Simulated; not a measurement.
# Quasiparticle gap of WS2 (layers cut from the bulk crystal), part 2 of 2

Aim: the quasiparticle gap of WS2 (layers cut from the bulk crystal), starting from PBE.

PBE, then G0W0 on it, plane waves, PAW. Known limits of the many-body steps: not at the basis limit; coarse mesh for a sheet; no spin-orbit coupling.

So far. Step 2 (Bands along the symmetry lines): The gap is indirect, with the least direct gap 0.72 eV higher.

### Step 3. G0W0 on the 9×9×1 mesh

Now the one-shot GW correction: screening in the RPA, then the self-energy of the levels asked for. This step takes PAW set soft_1 files.

This step: G0W0 on PBE, plane waves, PAW; PAW set soft_1.

The input, input.yaml:

```yaml
crystal:
  lattice:
    - [3.1561069924, 0.0, 0.0]
    - [-1.5780534962, 2.7332688324, 0.0]
    - [0.0, 0.0, 53.8]
  atoms:
    - { symbol: S, position: [0.6666666667, 0.3333333333, 0.3577893293] }
    - { symbol: W, position: [0.3333333333, 0.6666666667, 0.3870972833] }
    - { symbol: S, position: [0.6666666667, 0.3333333333, 0.4163693837] }
    - { symbol: S, position: [0.3333333333, 0.6666666667, 0.4707397701] }
    - { symbol: W, position: [0.6666666667, 0.3333333333, 0.5] }
    - { symbol: S, position: [0.3333333333, 0.6666666667, 0.5292602299] }
    - { symbol: S, position: [0.6666666667, 0.3333333333, 0.5836306163] }
    - { symbol: W, position: [0.3333333333, 0.6666666667, 0.6129027167] }
    - { symbol: S, position: [0.6666666667, 0.3333333333, 0.6422106707] }
  periodic: [true, true, false]
kpoints:
  mp_grid: { grid: [9, 9, 1] }
hamiltonian:
  xc: pbe
  pseudopotentials: { kind: paw, paw: { folder: soft_1 } }
scf:
  occupations: { method: fixed }
  convergence: { dr2_threshold: 1.0e-10 }
gw:
  n_empty_bands: 617
  ecut_chi: 70.0
  qp_bands: [v3, c3]
  qp_kpoints: band_edges
  screening: { model: contour_deformation }
```

Launch:

```bash
> dft run input.yaml --threads 2 --pin off --max-ram 73728MiB --backend cuda --events-out ev --progress --plain --runs-dir out --devices 1 --max-vram 13GiB
```

Numbers of over 12 decimals in the logs are rounded to 6 here.

Log:

```text
GPUs: using 1 of 1 available (devices: 1).
[...]
GPU FFT provider: cuFFT
GPU libraries: cuBLAS 13.8.2, cuFFT 12.4.0, cuSOLVER 12.3.4
Crystal: 9 atoms, lattice volume = 464.105 Å³
Basis set: ecut = 420 eV, 8963 PW (Γ)
Bands: 48, of which v1, the nominal top of the filled ones, is band 39 counted from 1 (38 counted from 0)
Symmetry: 12 space group operations
[...]
k-points: 12 of 81 (time reversal used)
[...]
GPU buffer pool allocated for 207360 grid points (all kernels)
[...]
SCF iter   1: F=—  HF=-36578.630097 eV  |F-HF|=—  |Δ(HF+E_count)|=         —  Δρ=2.75e-2  dr2=3.92e0  ethr=3.10e-3  ⟨swp⟩=7.2  Hψ=3428  notcnv=0  defer=60
[...]
SCF iter  14: F=-36577.432149 eV  HF=-36577.432149 eV  |F-HF|=3.49e-10  |Δ(HF+E_count)|=  2.04e-10  Δρ=7.76e-8  dr2=4.78e-11  ethr=1.00e-12  ⟨swp⟩=20.2  Hψ=3243  notcnv=0
SCF 1 converged in 14 iterations: F = -36577.432149 eV  dr2 = 4.78e-11
[...]
NSCF: frozen V_eff on 12 k-points
the band table was solved once the SCF had ended and its energy, with any forces and stress, was formed, with the checks that follow a solve (3179 applications of the Hamiltonian). They found nothing against the state; the energy, forces and stress were not computed again (output.eigenvalues in the input reference)
[...]
G₀W₀ screening: q 1/12
[... further progress lines ...]
[...]
SCF converged after 14 iterations
Free energy (F): -36577.432149 eV
[...]
Internal energy: -36577.432149 eV  (E = F + TS)
E sigma→0 (E₀):  -36577.432149 eV
Fermi energy:    -5.130418 eV
[...]
--- Band table (eV; the first three rows and the last of 12) ---
  k-point 0: bands = [... 35 lower, -7.0346, -6.1012, -5.4979, -5.1304, -2.7770, -2.7770, -2.7694, -2.7694, ... 5 higher]
  k-point 1: bands = [... 35 lower, -6.7099, -6.1257, -5.7060, -5.5001, -3.0871, -3.0223, -2.9250, -2.9028, ... 5 higher]
  k-point 2: bands = [... 35 lower, -6.9589, -6.4734, -6.3942, -6.3840, -3.6278, -3.3637, -3.1827, -3.0784, ... 5 higher]
  k-point 11: bands = [... 35 lower, -8.0278, -5.7923, -5.7023, -5.6202, -3.7674, -3.7546, -3.7545, -2.9148, ... 5 higher]
--- G₀W₀: contour deformation, 7 samples at zero and on the imaginary axis and 2 off it, 81 q-points, 617 empty bands' worth ---
  eigenvalues of the whole cell's RPA ε∞ on this k-mesh (on a slab, of 1 + 4πα/V) = 1.2823, 5.3808, 5.3808; static W/v taken at q = 0 is 0.326861
  gw.qp_kpoints: band_edges: 9 of 12 stored k-points solved, in 1 pass; an edge of the gap read off the rows below is read off those points alone
    valence top: of the k-points left out ik 8 came nearest to being solved in a further pass, in band 39 (counted from 1, as in the quasiparticle table): it holds the edge there only if its correction is more favourable than any solved in that band by at least 1.062 eV; those differ by 0.108 eV
    conduction bottom: of the k-points left out ik 3 came nearest to being solved in a further pass, in band 40 (counted from 1, as in the quasiparticle table): it holds the edge there only if its correction is more favourable than any solved in that band by at least 0.562 eV; those differ by 0.165 eV
    ik  band        ε_KS         Σx   Σc(E_QP)       V_xc       Z   E_QP_lin       E_QP  E_QP is
     0    37     -6.1012   -18.2685     1.1130   -17.0164  0.7473    -6.2406    -6.2403  root
     0    38     -5.4979   -18.8917     0.9766   -17.8347  0.7520    -5.5783    -5.5782  root
     0    39     -5.1304   -19.3087     0.7069   -18.5921  0.7543    -5.1402    -5.1402  root
     0    40     -2.7770   -13.7656    -3.9626   -18.3596  0.7537    -2.1376    -2.1457  root
     0    41     -2.7770   -13.7656    -3.9626   -18.3596  0.7537    -2.1376    -2.1457  root
     0    42     -2.7694   -13.7933    -3.8951   -18.3227  0.7489    -2.1263    -2.1351  root
     1    37     -6.1257   -18.5693     1.1494   -17.2951  0.7470    -6.2507    -6.2505  root
     1    38     -5.7060   -19.0434     1.0869   -17.8744  0.7504    -5.7883    -5.7881  root
     1    39     -5.5001   -19.2335     0.8844   -18.3177  0.7529    -5.5314    -5.5314  root
     1    40     -3.0871   -13.5347    -3.7248   -17.8091  0.7476    -2.5310    -2.5374  root
     1    41     -3.0223   -13.4662    -3.7451   -17.7780  0.7462    -2.4484    -2.4556  root
     1    42     -2.9250   -13.6399    -3.8804   -18.1224  0.7496    -2.3149    -2.3230  root
     2    37     -6.4734   -18.9619     1.3127   -17.5425  0.7439    -6.5803    -6.5802  root
     2    38     -6.3942   -19.0560     1.3053   -17.6437  0.7436    -6.5013    -6.5011  root
     2    39     -6.3840   -19.0575     1.2792   -17.6860  0.7461    -6.4763    -6.4761  root
     2    40     -3.6278   -13.2076    -3.6338   -17.3303  0.7573    -3.1347    -3.1389  root
     2    41     -3.3637   -13.3034    -3.7031   -17.5305  0.7523    -2.8342    -2.8397  root
     2    42     -3.1827   -14.3672    -3.7468   -18.6882  0.7474    -2.6017    -2.6085  root
     5    37     -6.2955   -19.0563     1.2546   -17.6969  0.7448    -6.4004    -6.4001  root
     5    38     -6.1521   -19.1923     1.2412   -17.8592  0.7462    -6.2441    -6.2440  root
     5    39     -6.1149   -19.1859     1.1553   -17.9643  0.7486    -6.1813    -6.1812  root
     5    40     -3.6570   -13.2537    -3.5241   -17.2720  0.7571    -3.1585    -3.1628  root
     5    41     -3.4294   -13.3710    -3.6159   -17.5211  0.7528    -2.8897    -2.8952  root
     5    42     -3.1732   -13.6658    -3.7653   -17.9964  0.7508    -2.6013    -2.6080  root
     6    37     -6.6617   -19.3750     1.4637   -17.8147  0.7431    -6.7584    -6.7581  root
     6    38     -6.6186   -19.4095     1.4334   -17.8700  0.7410    -6.7251    -6.7248  root
     6    39     -6.5995   -19.4349     1.4168   -17.9240  0.7431    -6.6937    -6.6935  root
     6    40     -3.8976   -13.3173    -3.5239   -17.3167  0.7605    -3.4184    -3.4221  root
     6    41     -3.6078   -13.5287    -3.6348   -17.6883  0.7550    -3.0779    -3.0830  root
     6    42     -3.3000   -13.9986    -3.8201   -18.3788  0.7511    -2.7335    -2.7399  root
     7    37     -6.5612   -18.8445     1.5026   -17.2000  0.7487    -6.7036    -6.7032  root
     7    38     -6.4944   -18.9894     1.4479   -17.4018  0.7461    -6.6345    -6.6342  root
     7    39     -6.4523   -19.1105     1.4105   -17.5824  0.7482    -6.5700    -6.5698  root
     7    40     -3.4090   -14.1509    -3.8448   -18.5153  0.7541    -2.8842    -2.8894  root
     7    41     -3.1774   -14.3740    -3.9113   -18.8398  0.7482    -2.6163    -2.6230  root
     7    42     -2.9201   -15.0514    -4.0437   -19.6774  0.7435    -2.3296    -2.3379  root
     9    37     -6.4865   -19.2476     1.3016   -17.8604  0.7463    -6.5721    -6.5720  root
     9    38     -6.4594   -19.2913     1.3006   -17.8939  0.7436    -6.5562    -6.5560  root
     9    39     -6.4539   -19.3050     1.3134   -17.9035  0.7454    -6.5421    -6.5419  root
     9    40     -3.7551   -13.4876    -3.5518   -17.5056  0.7607    -3.2854    -3.2890  root
     9    41     -3.4403   -13.5958    -3.6531   -17.7543  0.7554    -2.9301    -2.9349  root
     9    42     -3.0388   -13.9371    -3.7984   -18.2707  0.7499    -2.4972    -2.5036  root
    10    37     -6.1699   -18.5845     0.9711   -17.5167  0.7521    -6.2667    -6.2665  root
    10    38     -6.0766   -18.7826     0.9339   -17.7582  0.7499    -6.1673    -6.1671  root
    10    39     -6.0041   -18.9560     0.9070   -17.9843  0.7523    -6.0689    -6.0688  root
    10    40     -3.3585   -15.5051    -3.7245   -19.7762  0.7499    -2.8060    -2.8118  root
    10    41     -3.2705   -15.6375    -3.7497   -19.9568  0.7463    -2.6943    -2.7009  root
    10    42     -3.1997   -15.8574    -3.7941   -20.2261  0.7467    -2.6183    -2.6252  root
    11    37     -5.7923   -18.5846     0.6446   -17.8705  0.7553    -5.8619    -5.8618  root
    11    38     -5.7023   -18.7623     0.6044   -18.0958  0.7529    -5.7645    -5.7644  root
    11    39     -5.6202   -18.9641     0.5771   -18.3543  0.7547    -5.6529    -5.6529  root
    11    40     -3.7674   -15.8481    -3.5104   -19.9093  0.7571    -3.2118    -3.2166  root
    11    41     -3.7546   -15.8442    -3.4989   -19.9141  0.7530    -3.1780    -3.1836  root
    11    42     -3.7545   -15.8476    -3.4989   -19.9176  0.7530    -3.1778    -3.1834  root
```

Elapsed: 1.9 min, on 1 × NVIDIA H100 80GB HBM3 (shared by 6 runs) with 2 threads of AMD EPYC 7R13 (Zen 3), shared host; peak memory 3.4 GiB; 2.5 min of CPU time.

This step gave:

| Property | Result |
| --- | --- |
| bands summed | 656 |
| plane waves in the screening matrix | 601 |
| q-points in the mesh | 81 |
| G0W0 gap on the mesh | 1.718 eV |
| k of the valence top | 0, 0, 0 |
| k of the conduction bottom | 0.1111, 0.2222, 0 |
| starting gap on the mesh | 1.233 eV |
| Z at the valence top | 0.7543 |
| Z at the conduction bottom | 0.7605 |
| least direct G0W0 gap on the computed points | 2.436 eV |

The gap on the mesh goes from 1.23 eV to 1.72 eV, a correction of +0.49 eV. Between the two edge states, bare exchange in place of the xc potential would open the gap by 4.72 eV, and correlation takes back 4.23 eV. The start differs from the 1.13 eV found before because this mesh misses an edge.

Limits: finite bands, cutoff and mesh; coarse mesh for a sheet; no spin-orbit coupling. v1 is the top filled band, c1 the lowest empty one. The levels before and after the correction (eV, zero at the valence-band top of each column):

```tsv
	conduction bottom	valence top
Kohn-Sham	1.23	0.00
G0W0	1.72	0.00
```

```tsv
	level	occupation	energy (eV)
Kohn-Sham	Γ v3	2	-0.971
Kohn-Sham	Γ v2	2	-0.368
Kohn-Sham	Γ v1	2	0.000
Kohn-Sham	Γ c1-c2	0	2.353
Kohn-Sham	Γ c3	0	2.361
Kohn-Sham	(0.111 0.222 0) v3	2	-1.531
Kohn-Sham	(0.111 0.222 0) v2	2	-1.488
Kohn-Sham	(0.111 0.222 0) v1	2	-1.469
Kohn-Sham	(0.111 0.222 0) c1	0	1.233
Kohn-Sham	(0.111 0.222 0) c2	0	1.523
Kohn-Sham	(0.111 0.222 0) c3	0	1.830
G0W0	Γ v3	2	-1.100
G0W0	Γ v2	2	-0.438
G0W0	Γ v1	2	0.000
G0W0	Γ c1-c2	0	2.994
G0W0	Γ c3	0	3.005
G0W0	(0.111 0.222 0) v3	2	-1.618
G0W0	(0.111 0.222 0) v2	2	-1.585
G0W0	(0.111 0.222 0) v1	2	-1.553
G0W0	(0.111 0.222 0) c1	0	1.718
G0W0	(0.111 0.222 0) c2	0	2.057
G0W0	(0.111 0.222 0) c3	0	2.400
```

The parts of the quasiparticle energy at the two band edges (eV; QP = start + Σx + Σc − Vxc):

```tsv
run	edge	start	Σx	Σc	Vxc	Z	QP
G0W0	valence top	-5.13	-19.31	0.71	-18.59	0.75	-5.14
G0W0	conduction bottom	-3.90	-13.32	-3.52	-17.32	0.76	-3.42
```

The mesh misses an edge: the PBE gap is 1.23 eV on it and 1.13 eV over path and its own mesh together. Taking the shift of +0.49 eV as rigid gives 1.62 eV for the zone.

### Step 4. What spin-orbit coupling does to the gap

Spin-orbit coupling can split or shift the edges; a non-collinear run measures by how much.

This step: DFT, PBE with spin-orbit coupling, plane waves, PAW; PAW set soft_1.

input.yaml, as its differences from that of step 3:

```diff
@@ -18,13 +18,19 @@
   mp_grid: { grid: [9, 9, 1] }
+  band_path:
+    path:
+      - [0.0, 0.0, 0.0]
+      - [0.5, 0.0, 0.0]
+      - [0.3333333333, 0.3333333333, 0.0]
+      - [0.1666666667, 0.1666666667, 0.0]
+    npoints: 1
 hamiltonian:
   xc: pbe
-  pseudopotentials: { kind: paw, paw: { folder: soft_1 } }
+  pseudopotentials: { kind: paw_fr, paw: { folder: soft_1 } }
 scf:
-  occupations: { method: fixed }
-  convergence: { dr2_threshold: 1.0e-10 }
-gw:
-  n_empty_bands: 617
-  ecut_chi: 70.0
-  qp_bands: [v3, c3]
-  qp_kpoints: band_edges
-  screening: { model: contour_deformation }
+  occupations: { method: fermi_dirac, width: 0.02 }
+  n_extra_bands: 14
+magnetization:
+  noncollinear: true
+  spin_orbit: true
+output:
+  eigenvalues: true
```

Log:

```text
[...]
GPUs: using 1 of 1 available (devices: 1).
[...]
non-collinear run that drives no moment, with spin-orbit: no starting moment large enough to seed its density (crystal.atoms[].spin), no starting occupations that ask for one, no magnetisation constraint and no magnetic field, so the semilocal B_xc is pinned to zero
[...]
GPU FFT provider: cuFFT
GPU libraries: cuBLAS 13.8.2, cuFFT 12.4.0, cuSOLVER 12.3.4
Crystal: 9 atoms, lattice volume = 464.105 Å³
Basis set: ecut = 420 eV, 8963 PW (Γ)
Bands: 92, of which v1, the nominal top of the filled ones, is band 78 counted from 1 (77 counted from 0)
Symmetry: 12 space group operations + 12 with time reversal
[...]
k-points: 12 of 81 (time reversal used)
Projection manifold: j_resolved (fully-relativistic pseudo-atomic orbitals)
[...]
GPU buffer pool allocated for 207360 grid points (all kernels)
[...]
SCF iter   1: F=—  HF=-36652.596745 eV  |F-HF|=—  |Δ(HF+E_count)|=         —  Δρ=2.83e-2  dr2=4.21e0  dr2_m=0.00e0 (ungated)  ethr=3.10e-3  |M|=0.00e0 ∫|m|=0.00e0 μB  |m|>n=0.0e0 m-floor=0.0e0 τ_xc=0.0e0  β_m=0.30  ⟨swp⟩=13.0  Hψ=8736  notcnv=0
[...]
spin=Noncollinear: Resta preconditioning applied to the charge; magnetization (m_x, m_y, m_z) channels mix plain (no charge-response kernel on spin).
SCF iter   2: F=—  HF=-36651.741142 eV  |F-HF|=—  |Δ(HF+E_count)|=   8.56e-1  Δρ=1.68e-2  dr2=1.45e0  dr2_m=0.00e0 (ungated)  ethr=3.10e-3  |M|=0.00e0 ∫|m|=0.00e0 μB  |m|>n=0.0e0 m-floor=0.0e0 τ_xc=0.0e0  β_m=0.46  ⟨swp⟩=3.8  Hψ=2126  notcnv=0  defer=79
[...]
SCF iter  11: F=-36651.308127 eV  HF=-36651.308127 eV  |F-HF|=1.67e-9  |Δ(HF+E_count)|=   3.35e-8  Δρ=1.49e-6  dr2=1.89e-8  dr2_m=0.00e0 (ungated)  ethr=1.28e-10  |M|=0.00e0 ∫|m|=0.00e0 μB  |m|>n=0.0e0 m-floor=0.0e0 τ_xc=0.0e0  ⟨swp⟩=18.6  Hψ=5417  notcnv=0
SCF 1 converged in 11 iterations: F = -36651.308127 eV  dr2 = 1.89e-8
[...]
SCF converged after 11 iterations
Magnetization: |M| = 0.0000 μB,  M = (+0.0000, +0.0000, +0.0000) μB
Absolute magnetization: 0.0000 μB (∫|m|)
  site 0: m = (+0.0000, +0.0000, +0.0000) μB, |m| = 0.0000 μB  (R = 0.99 Å)
  site 1: m = (+0.0000, +0.0000, +0.0000) μB, |m| = 0.0000 μB  (R = 0.99 Å)
  site 2: m = (+0.0000, +0.0000, +0.0000) μB, |m| = 0.0000 μB  (R = 0.99 Å)
  site 3: m = (+0.0000, +0.0000, +0.0000) μB, |m| = 0.0000 μB  (R = 0.99 Å)
  site 4: m = (+0.0000, +0.0000, +0.0000) μB, |m| = 0.0000 μB  (R = 0.99 Å)
  site 5: m = (+0.0000, +0.0000, +0.0000) μB, |m| = 0.0000 μB  (R = 0.99 Å)
  site 6: m = (+0.0000, +0.0000, +0.0000) μB, |m| = 0.0000 μB  (R = 0.99 Å)
  site 7: m = (+0.0000, +0.0000, +0.0000) μB, |m| = 0.0000 μB  (R = 0.99 Å)
  site 8: m = (+0.0000, +0.0000, +0.0000) μB, |m| = 0.0000 μB  (R = 0.99 Å)
Free energy (F): -36651.308127 eV
[...]
Internal energy: -36651.308127 eV  (E = F + TS)
E sigma→0 (E₀):  -36651.308127 eV
Fermi energy:    -4.545713 eV
[...]
--- Band table (eV; the first three rows and the last of 12) ---
  k-point 0: bands = [... 74 lower, -5.4769, -5.4769, -5.1104, -5.1104, -2.8683, -2.8683, -2.8492, -2.8492, ... 10 higher]
  k-point 1: bands = [... 74 lower, -5.6892, -5.6892, -5.4823, -5.4823, -3.1578, -3.1578, -3.1015, -3.1015, ... 10 higher]
  k-point 2: bands = [... 74 lower, -6.3740, -6.3740, -6.3616, -6.3616, -3.6648, -3.6648, -3.4256, -3.4256, ... 10 higher]
  k-point 11: bands = [... 74 lower, -5.9015, -5.4867, -5.4847, -5.4603, -3.8160, -3.8024, -3.7963, -3.7727, ... 10 higher]
```

The job ended after 10 s (1 × NVIDIA H100 80GB HBM3 (shared by 6 runs) with 2 threads; peak memory 1.1 GiB).

This step gave:

* gap: 1.076 eV
* valence top at: Γ
* conduction bottom at: k = (0.167, 0.167, 0.000)
* least direct gap: 1.644 eV
* cell height: 53.8 Å
* thickness between outer atoms: 15.30 Å
* ionisation potential (top face): 5.110 eV
* electron affinity (top face): 4.034 eV

The gap stands −0.05 eV against PBE.

With spin-orbit coupling the PBE gap goes from 1.131 eV to 1.076 eV, a change of −0.055 eV, read at the same corners and edge points and on the mesh. Added to the G0W0 gap, 1.616 eV (1.718 eV on the mesh, less 0.102 eV for edges off it), it gives 1.561 eV.

### Step 5. What came out

| Item | Value |
| --- | --- |
| PBE gap | 1.13 eV, indirect |
| G0W0 gap on the mesh | 1.72 eV, from k = Γ to k = (0.111, 0.222, 0.000) |
| G0W0 gap over the zone (rigid shift) | 1.62 eV |
| with the spin-orbit change | 1.56 eV |
| GW settings | 9×9×1 mesh, 617 empty bands, screening to 70 eV, PAW set soft_1 files |
| known limits | not at the basis limit; coarse mesh for a sheet |

What this shows: The correction moves the gap on the mesh from 1.23 eV to 1.72 eV (+0.49 eV): the valence edge shifts by −0.01 eV and the conduction edge by +0.48 eV on the run's own scale; in a sheet such absolute shifts are far from their band limit. Z is 0.75 and 0.76 at the edges, as usual for well-defined quasiparticles. The GW step took 1.9 min, about 17 times the 7 s of the PBE step. The run is at finite bands, cutoff and mesh; with a second rung (285 bands and 38 eV gave 1.67 eV, 656 bands and 70 eV 1.72 eV), a line in one over the bands estimates the limit at 1.76 eV on this mesh. The mesh in the plane is coarse for a sheet; gap and any exciton binding can still move on denser ones.

[Paths, hosts, dates, memory and timing lines, banners, echoed tables and standing remarks are left out of the program output.]

[Logs are printed without paths, hosts, clocks, repeated set-up lines and the standing remarks that a program may print on its own settings, such as how far it seeks lower states.]

[Runs of the session that timed out or met a known fault of the program may be left out.]

[Cells called generated may have been cut or substituted from an entry of the Crystallography Open Database or the Materials Project.]

[Hosts, paths, dates, database ids (printed as entryN), source tags and the programs' standing remarks are cut or masked in the printed files.]
